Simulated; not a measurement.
# GaN (F-43m): the host for defect calculations, part 2 of 2

Aim: the runs on the perfect crystal GaN (F-43m) that a defect calculation needs first.

Plane-wave PAW DFT, r2SCAN; relaxation of the host's cell and atoms; PAW set soft_1 (the session's first sound run).

So far. Step 3 (Dielectric tensors of the host): The electronic dielectric tensor is isotropic, 6.00. The static dielectric tensor is isotropic, 10.56.

## 5. Defect free supercell at the zone centre

Level of this step: plane-wave PAW DFT, r2SCAN; single point of the defect-free host, a test of the k-point sampling; PAW set soft_1.

The supercell is run at the zone centre, to see how far that sampling misses the dense mesh.

System of this step: GaN (F-43m). The cell holds 54 atoms: 27 Ga and 27 N. Cell: a = 9.542 Å, b = 9.542 Å, c = 9.542 Å, α = 60.0°, β = 60.0°, γ = 60.0°.

The input, pristine.sampling_gamma/input.yaml:

```yaml
crystal:
  lattice:
    - [0.0, 6.7472908487, 6.7472908487]
    - [6.7472908487, 0.0, 6.7472908487]
    - [6.7472908487, 6.7472908487, 0.0]
  atoms:
    - { symbol: Ga, position: [0.0, 0.0, 0.0] }
    - { symbol: "N", position: [0.0833333333, 0.0833333333, 0.0833333333] }
    - { symbol: Ga, position: [0.0, 0.0, 0.3333333333] }
    - { symbol: "N", position: [0.0833333333, 0.0833333333, 0.4166666667] }
    - { symbol: Ga, position: [0.0, 0.0, 0.6666666667] }
    - { symbol: "N", position: [0.0833333333, 0.0833333333, 0.75] }
    - { symbol: Ga, position: [0.0, 0.3333333333, 0.0] }
    - { symbol: "N", position: [0.0833333333, 0.4166666667, 0.0833333333] }
    - { symbol: Ga, position: [0.0, 0.3333333333, 0.3333333333] }
    - { symbol: "N", position: [0.0833333333, 0.4166666667, 0.4166666667] }
    - { symbol: Ga, position: [0.0, 0.3333333333, 0.6666666667] }
    - { symbol: "N", position: [0.0833333333, 0.4166666667, 0.75] }
    - { symbol: Ga, position: [0.0, 0.6666666667, 0.0] }
    - { symbol: "N", position: [0.0833333333, 0.75, 0.0833333333] }
    - { symbol: Ga, position: [0.0, 0.6666666667, 0.3333333333] }
    - { symbol: "N", position: [0.0833333333, 0.75, 0.4166666667] }
    - { symbol: Ga, position: [0.0, 0.6666666667, 0.6666666667] }
    - { symbol: "N", position: [0.0833333333, 0.75, 0.75] }
    - { symbol: Ga, position: [0.3333333333, 0.0, 0.0] }
    - { symbol: "N", position: [0.4166666667, 0.0833333333, 0.0833333333] }
    - { symbol: Ga, position: [0.3333333333, 0.0, 0.3333333333] }
    - { symbol: "N", position: [0.4166666667, 0.0833333333, 0.4166666667] }
    - { symbol: Ga, position: [0.3333333333, 0.0, 0.6666666667] }
    - { symbol: "N", position: [0.4166666667, 0.0833333333, 0.75] }
    - { symbol: Ga, position: [0.3333333333, 0.3333333333, 0.0] }
    - { symbol: "N", position: [0.4166666667, 0.4166666667, 0.0833333333] }
    - { symbol: Ga, position: [0.3333333333, 0.3333333333, 0.3333333333] }
    - { symbol: "N", position: [0.4166666667, 0.4166666667, 0.4166666667] }
    - { symbol: Ga, position: [0.3333333333, 0.3333333333, 0.6666666667] }
    - { symbol: "N", position: [0.4166666667, 0.4166666667, 0.75] }
    - { symbol: Ga, position: [0.3333333333, 0.6666666667, 0.0] }
    - { symbol: "N", position: [0.4166666667, 0.75, 0.0833333333] }
    - { symbol: Ga, position: [0.3333333333, 0.6666666667, 0.3333333333] }
    - { symbol: "N", position: [0.4166666667, 0.75, 0.4166666667] }
    - { symbol: Ga, position: [0.3333333333, 0.6666666667, 0.6666666667] }
    - { symbol: "N", position: [0.4166666667, 0.75, 0.75] }
    - { symbol: Ga, position: [0.6666666667, 0.0, 0.0] }
    - { symbol: "N", position: [0.75, 0.0833333333, 0.0833333333] }
    - { symbol: Ga, position: [0.6666666667, 0.0, 0.3333333333] }
    - { symbol: "N", position: [0.75, 0.0833333333, 0.4166666667] }
    - { symbol: Ga, position: [0.6666666667, 0.0, 0.6666666667] }
    - { symbol: "N", position: [0.75, 0.0833333333, 0.75] }
    - { symbol: Ga, position: [0.6666666667, 0.3333333333, 0.0] }
    - { symbol: "N", position: [0.75, 0.4166666667, 0.0833333333] }
    - { symbol: Ga, position: [0.6666666667, 0.3333333333, 0.3333333333] }
    - { symbol: "N", position: [0.75, 0.4166666667, 0.4166666667] }
    - { symbol: Ga, position: [0.6666666667, 0.3333333333, 0.6666666667] }
    - { symbol: "N", position: [0.75, 0.4166666667, 0.75] }
    - { symbol: Ga, position: [0.6666666667, 0.6666666667, 0.0] }
    - { symbol: "N", position: [0.75, 0.75, 0.0833333333] }
    - { symbol: Ga, position: [0.6666666667, 0.6666666667, 0.3333333333] }
    - { symbol: "N", position: [0.75, 0.75, 0.4166666667] }
    - { symbol: Ga, position: [0.6666666667, 0.6666666667, 0.6666666667] }
    - { symbol: "N", position: [0.75, 0.75, 0.75] }
basis:
  ecutwfc: 500
  xc_grid: 2
hamiltonian:
  xc: r2scan
  pseudopotentials: { kind: paw, paw: { folder: soft_1 } }
kpoints:
  mp_grid: { grid: [1, 1, 1] }
scf:
  occupations: { method: fermi_dirac, width: 0.01 }
  max_iter: 100
  lower_state_search: "off"
checkpoint:
  write: "../pristine.sampling_gamma.run"
  compress: false
  write_wavefunctions: false
  write_every: 100000
```

The run is started by

```
dft run input.yaml --threads 32 --pin off --max-ram 84787MiB --backend cuda --events-out ev --progress --plain --runs-dir out --max-vram 78GiB
```

Numbers of over 12 decimals in the logs are rounded to 6 here.

Output:

```text
[...]
GPU FFT provider: cuFFT
GPU libraries: cuBLAS 13.8.1, cuFFT 12.4.0, cuSOLVER 12.3.2
[...]
Crystal: 54 atoms, lattice volume = 614.353 Å³
Basis set: ecut = 500 eV, 15593 PW (Γ), exchange–correlation on 144×144×144 points (8 copies of the dense FFT grid, shifted against one another)
Bands: 297, of which v1, the nominal top of the filled ones, is band 243 counted from 1 (242 counted from 0)
Symmetry: 648 space group operations
[...]
k-points: 1
[...]
GPU buffer pool allocated for 373248 grid points (all kernels)
[...]
SCF iter   1: F=-112727.109717 eV  HF=-112769.737720 eV  |Δ(HF+E_count)|=         —  Δρ=1.21e-1  dr2=7.51e1  dr2_τ=8.78e0  Hψ=867
[...]
SCF iter   3: F=-112754.321215 eV  HF=-112754.503874 eV  |Δ(HF+E_count)|=    1.15e0  Δρ=1.87e-2  dr2=1.61e0  dr2_τ=1.01e-1  Hψ=342
automatic band count: iteration 3 solves 281 bands in place of 297: the levels show a gap, and the empty bands left out lie too high to hold charge; the band table lists the bands solved (type scf.n_extra_bands for more)
SCF iter   4: F=-112754.480083 eV  HF=-112754.457390 eV  |Δ(HF+E_count)|=   4.65e-2  Δρ=3.60e-3  dr2=4.91e-2  dr2_τ=2.58e-3  Hψ=342
[...]
SCF iter   9: F=-112754.489043 eV  HF=-112754.489043 eV  |Δ(HF+E_count)|=   1.21e-6  Δρ=3.75e-6  dr2=5.16e-8  dr2_τ=1.25e-9  Hψ=775
SCF 1 converged in 9 iterations: F = -112754.489043 eV  dr2 = 5.16e-8
[...]
SCF converged after 9 iterations
Free energy (F): -112754.489043 eV
[...]
Internal energy: -112754.489043 eV  (E = F + TS)
E sigma→0 (E₀):  -112754.489043 eV
Fermi energy:    10.656260 eV
[...]
```

The job ended after 1.9 s (1 × NVIDIA GB200 with 32 threads of Arm Neoverse V2, shared host; peak memory 1.1 GiB; 2.9 s of CPU time).

## 6. Defect free supercell at the quarter point

The supercell is run at one point off the zone centre, to see how far that sampling misses the dense mesh.

pristine.sampling_quarter/input.yaml, as its differences from pristine.sampling_gamma/input.yaml of step 5:

```diff
@@ -67,3 +67,3 @@
 kpoints:
-  mp_grid: { grid: [1, 1, 1] }
+  mp_grid: { grid: [1, 1, 1], shift: [0.25, 0.25, 0.25] }
 scf:
@@ -73,3 +73,3 @@
 checkpoint:
-  write: "../pristine.sampling_gamma.run"
+  write: "../pristine.sampling_quarter.run"
   compress: false
```

Output:

```text
[...]
GPU FFT provider: cuFFT
GPU libraries: cuBLAS 13.8.1, cuFFT 12.4.0, cuSOLVER 12.3.2
[...]
Crystal: 54 atoms, lattice volume = 614.353 Å³
Basis set: ecut = 500 eV, 15593 PW (Γ), exchange–correlation on 144×144×144 points (8 copies of the dense FFT grid, shifted against one another)
Bands: 297, of which v1, the nominal top of the filled ones, is band 243 counted from 1 (242 counted from 0)
Symmetry: 162 space group operations
k-points: 1
[...]
GPU buffer pool allocated for 373248 grid points (all kernels)
[...]
SCF iter   1: F=-112733.044734 eV  HF=-112772.471901 eV  |Δ(HF+E_count)|=         —  Δρ=1.18e-1  dr2=7.03e1  dr2_τ=8.19e0  Hψ=936
[...]
SCF iter   9: F=-112758.556231 eV  HF=-112758.556231 eV  |Δ(HF+E_count)|=   1.26e-6  Δρ=4.00e-6  dr2=6.50e-8  dr2_τ=1.48e-9  Hψ=814
SCF 1 converged in 9 iterations: F = -112758.556231 eV  dr2 = 6.50e-8
[...]
SCF converged after 9 iterations
Free energy (F): -112758.556231 eV
[...]
Internal energy: -112758.556231 eV  (E = F + TS)
E sigma→0 (E₀):  -112758.556231 eV
Fermi energy:    10.877720 eV
[...]
```

Run time: 1.3 s. Hardware: 1 × NVIDIA GB200 with 32 threads; peak memory 1.3 GiB.

## 7. Outcome

```
primitive cell vectors, lengths                                      : 3.181, 3.181, 3.181 Å
electronic dielectric constant                                       : 6.00
static dielectric constant                                           : 10.56
gap on the k-mesh of the response run (PBEsol)                       : 1.70 eV
energy an atom at the zone centre alone less that on the dense mesh  : 0.142 eV
energy an atom at one point at (¼, ¼, ¼) less that on the dense mesh : 0.067 eV
```

In words: The k-mesh can miss the band edges, so this gap is an upper bound at this level. All at zero temperature.

[Logs are printed without paths, hosts, clocks, repeated set-up lines and the standing remarks that a program may print on its own settings, such as how far it seeks lower states.]

[Hosts, paths, dates, database ids (printed as entryN), source tags and the programs' standing remarks are cut or masked in the printed files.]

[Runs of the host that timed out are not shown.]

[For some hosts the program warned that the k-mesh of the response run may be too coarse for force constants and the static dielectric constant; such warnings are not always shown.]

[The program warned that the k-mesh of a response run behind this text may be too coarse: force constants, and the static dielectric constant and all else formed from them, are not shown converged.]
